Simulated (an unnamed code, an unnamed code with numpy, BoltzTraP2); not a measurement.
# Band extrema and thermoelectric coefficients of RbLuS2, part 2 of 2

How do electrons and holes move in RbLuS2? Find the band edges, their curvature and the transport coefficients against doping.

unnamed code; DFT PBEsol, scalar-relativistic, plane waves, PAW.

So far, gap on the ground-state mesh (eV): step 2 (a first look on a coarse mesh) 2.18; step 3 (relaxing the atoms, k-mesh 9×9×9, smearing width 0.02 eV) 2.23.

## (7) The same bands in BoltzTraP2

A public code on the same bands checks the own sums.

This step: DFT PBEsol, scalar-relativistic, plane waves, PAW; rigid bands, constant relaxation time (BoltzTraP2 26.3.1).

Command:

```sh
$ btp2 -vv -n 2 interpolate -m 3 -e -0.11 -E 0.11 boltztrap.boltztrap
$ btp2 -vv -n 2 integrate interpolation.bt2 300:801:250
```

Run time: 11 s. Hardware: 2 threads of Intel Xeon Platinum 8259CL at 2.50GHz (Skylake/Cascade Lake), shared host; peak memory 1.1 GiB.

Resolved: 1.6 or more steps of the interpolation mesh to the thermal or Fermi wavevector, and some 400 points in the thermal shell; interpolated between the rows of .condtens and .halltens to the stated doping; y agrees with x. Transport, by row:

| T (K) | doping (cm^-3, + holes) | mu - E_VBM (eV) | S x (uV/K) | S z (uV/K) | sigma/tau x (1/(Ω m s)) | sigma/tau z (1/(Ω m s)) | kappa_e/tau x (W/(m K s)) | kappa_e/tau z (W/(m K s)) | R_H xyz, B along z (cm³/C) | resolved by the mesh |
| --- | --- | --- | --- | --- | --- | --- | --- | --- | --- | --- |
| 300 | -1.00e21 | 2.45 | -41 | -37.3 | 5.54e19 | 3.45e19 | 3.89e14 | 2.39e14 | -0.00427 | yes |
| 300 | -3.00e20 | 2.312 | -88.7 | -83.9 | 1.74e19 | 1.19e19 | 1.13e14 | 7.63e13 | -0.0145 | yes |
| 300 | -1.00e20 | 2.244 | -153.7 | -151 | 5.87e18 | 4.11e18 | 3.59e13 | 2.45e13 | -0.044 | no |
| 300 | -3.00e19 | 2.198 | -244.4 | -240.7 | 1.78e18 | 1.26e18 | 1.03e13 | 7.16e12 | -0.147 | no |
| 300 | -1.00e19 | 2.165 | -335.1 | -331.2 | 5.95e17 | 4.24e17 | 3.37e12 | 2.35e12 | -0.44 | no |
| 300 | -1.00e18 | 2.103 | -531.7 | -527.7 | 5.96e16 | 4.26e16 | 3.33e11 | 2.33e11 | -4.4 | no |
| 300 | 1.00e18 | 0.1021 | 563.2 | 517 | 5.01e16 | 5.98e15 | 2.78e11 | 2.36e10 | 9.56 | yes |
| 300 | 1.00e19 | 0.0412 | 365.7 | 320.4 | 5.00e17 | 5.85e16 | 2.82e12 | 2.36e11 | 0.951 | yes |
| 300 | 3.00e19 | 0.0096 | 274 | 229.1 | 1.49e18 | 1.67e17 | 8.64e12 | 6.95e11 | 0.314 | yes |
| 300 | 1.00e20 | -0.0312 | 184.3 | 134.7 | 4.77e18 | 4.74e17 | 2.88e13 | 2.23e12 | 0.0907 | yes |
| 300 | 3.00e20 | -0.083 | 113.5 | 64.6 | 1.37e19 | 9.66e17 | 7.69e13 | 6.72e12 | 0.0281 | yes |
| 300 | 1.00e21 | -0.1842 | 38.9 | 149 | 3.78e19 | 2.17e18 | 2.39e14 | 2.96e13 | 0.00851 | yes |
| 550 | -1.00e21 | 2.443 | -77.1 | -65.6 | 5.45e19 | 3.34e19 | 6.74e14 | 3.80e14 | -0.00426 | yes |
| 550 | -3.00e20 | 2.296 | -143.9 | -135.8 | 1.71e19 | 1.14e19 | 1.93e14 | 1.19e14 | -0.0145 | yes |
| 550 | -1.00e20 | 2.214 | -224.2 | -217.2 | 5.77e18 | 3.94e18 | 6.18e13 | 3.91e13 | -0.0437 | yes |
| 550 | -3.00e19 | 2.146 | -322.2 | -315.5 | 1.74e18 | 1.20e18 | 1.82e13 | 1.16e13 | -0.146 | yes |
| 550 | -1.00e19 | 2.091 | -415.2 | -408.5 | 5.82e17 | 4.01e17 | 6.01e12 | 3.86e12 | -0.438 | yes |
| 550 | -1.00e18 | 1.98 | -612.8 | -606.2 | 5.82e16 | 4.02e16 | 5.98e11 | 3.85e11 | -4.38 | yes |
| 550 | 1.00e18 | 0.2373 | 643.5 | 640.1 | 4.42e16 | 4.10e15 | 3.89e11 | 7.23e10 | 9.13 | yes |
| 550 | 1.00e19 | 0.1273 | 445.7 | 443.5 | 4.41e17 | 4.06e16 | 3.90e12 | 7.27e11 | 0.911 | yes |
| 550 | 3.00e19 | 0.0733 | 352.2 | 352.9 | 1.32e18 | 1.19e17 | 1.17e13 | 2.19e12 | 0.303 | yes |
| 550 | 1.00e20 | 0.0099 | 252.2 | 263.5 | 4.30e18 | 3.73e17 | 3.85e13 | 7.44e12 | 0.0898 | yes |
| 550 | 3.00e20 | -0.0592 | 165.7 | 211.6 | 1.22e19 | 9.86e17 | 1.13e14 | 2.26e13 | 0.0294 | yes |
| 550 | 1.00e21 | -0.1668 | 84.1 | 209 | 3.34e19 | 3.68e18 | 3.75e14 | 5.76e13 | 0.00916 | yes |
| 800 | -1.00e21 | 2.43 | -108.2 | -88.7 | 5.37e19 | 3.16e19 | 9.24e14 | 4.56e14 | -0.00424 | yes |
| 800 | -3.00e20 | 2.271 | -186.2 | -172.3 | 1.68e19 | 1.08e19 | 2.67e14 | 1.46e14 | -0.0144 | yes |
| 800 | -1.00e20 | 2.17 | -271.9 | -259.5 | 5.66e18 | 3.72e18 | 8.69e13 | 4.88e13 | -0.0434 | yes |
| 800 | -3.00e19 | 2.078 | -372.3 | -360.4 | 1.70e18 | 1.13e18 | 2.58e13 | 1.46e13 | -0.145 | yes |
| 800 | -1.00e19 | 2 | -466 | -454.2 | 5.69e17 | 3.78e17 | 8.57e12 | 4.87e12 | -0.435 | yes |
| 800 | -1.00e18 | 1.84 | -663.9 | -652.2 | 5.69e16 | 3.78e16 | 8.53e11 | 4.87e11 | -4.35 | yes |
| 800 | 1.00e18 | 0.3924 | 694 | 759.2 | 3.78e16 | 4.06e15 | 4.86e11 | 1.04e11 | 9.46 | yes |
| 800 | 1.00e19 | 0.233 | 496 | 562 | 3.77e17 | 4.05e16 | 4.88e12 | 1.03e12 | 0.946 | yes |
| 800 | 3.00e19 | 0.156 | 401.9 | 469.9 | 1.12e18 | 1.21e17 | 1.46e13 | 3.08e12 | 0.315 | yes |
| 800 | 1.00e20 | 0.0684 | 300.3 | 374.5 | 3.68e18 | 4.00e17 | 4.87e13 | 9.95e12 | 0.0944 | yes |
| 800 | 3.00e20 | -0.0198 | 211.4 | 299.9 | 1.05e19 | 1.20e18 | 1.46e14 | 2.72e13 | 0.0315 | yes |
| 800 | 1.00e21 | -0.14 | 127.5 | 226.3 | 2.96e19 | 4.53e18 | 4.76e14 | 6.76e13 | 0.00973 | yes |

Where its mesh resolves the carriers it lies within 2 µV/K of the own sums, in the mean over directions.

## (8) What came out

```json
{
  "gap": "2.197 eV, indirect",
  "valence-band maximum": "Γ",
  "conduction-band minimum": "F",
  "electron masses (mₑ)": "0.294, 0.496, 1.73",
  "electron valleys": "3",
  "hole masses along [100], from the top branch down (mₑ)": "0.814, 0.214",
  "hole masses along [001], from the top branch down (mₑ)": "2.9, 2.9",
  "Seebeck coefficient at 300 K, n-type 1e19 cm⁻³ (x, y, z)": "-336, -336, -333 µV/K",
  "Seebeck coefficient at 300 K, p-type 1e19 cm⁻³ (x, y, z)": "367, 367, 322 µV/K"
}
```

What this shows: RbLuS2 has an indirect gap of 2.20 eV at this level, from Γ to F, with conductivity masses of 0.5 mₑ (from the curvature) for electrons and 0.80 mₑ (thermal average) for holes. The conduction valley is strongly anisotropic: its heaviest mass is 5.9 times its lightest. The valence top is 2-fold degenerate, so holes have several branches whose masses depend on direction. At 1e20 cm⁻³ and 300 K the power factor over τ is about equal for electrons and holes. BoltzTraP2 and the finer own interpolation differ by 1 µV/K in the median over 8 shared points, 2 at most. Between 1e17 and 1e18 cm⁻³ the Seebeck coefficient of holes falls by 198 µV/K, the (k/e) ln 10 = 198 µV/K a decade of a non-degenerate gas. Semilocal functionals usually give gaps that are too small, and light masses that are too light along with them. Spin–orbit coupling is left out, which can shift and split bands of the heavier elements. The cell is held at the given size, where this functional leaves a pressure of -1.7 GPa; gaps, masses and elastic constants belong to that cell.

[Launcher and loader lines and one remark on files are left out of these logs.]

[Logs are printed without paths, hosts, clocks, repeated set-up lines and the standing remarks that a program may print on its own settings, such as how far it seeks lower states.]

[Hosts, paths, dates, database ids (printed as entryN), source tags and the programs' standing remarks are cut or masked in the printed files.]
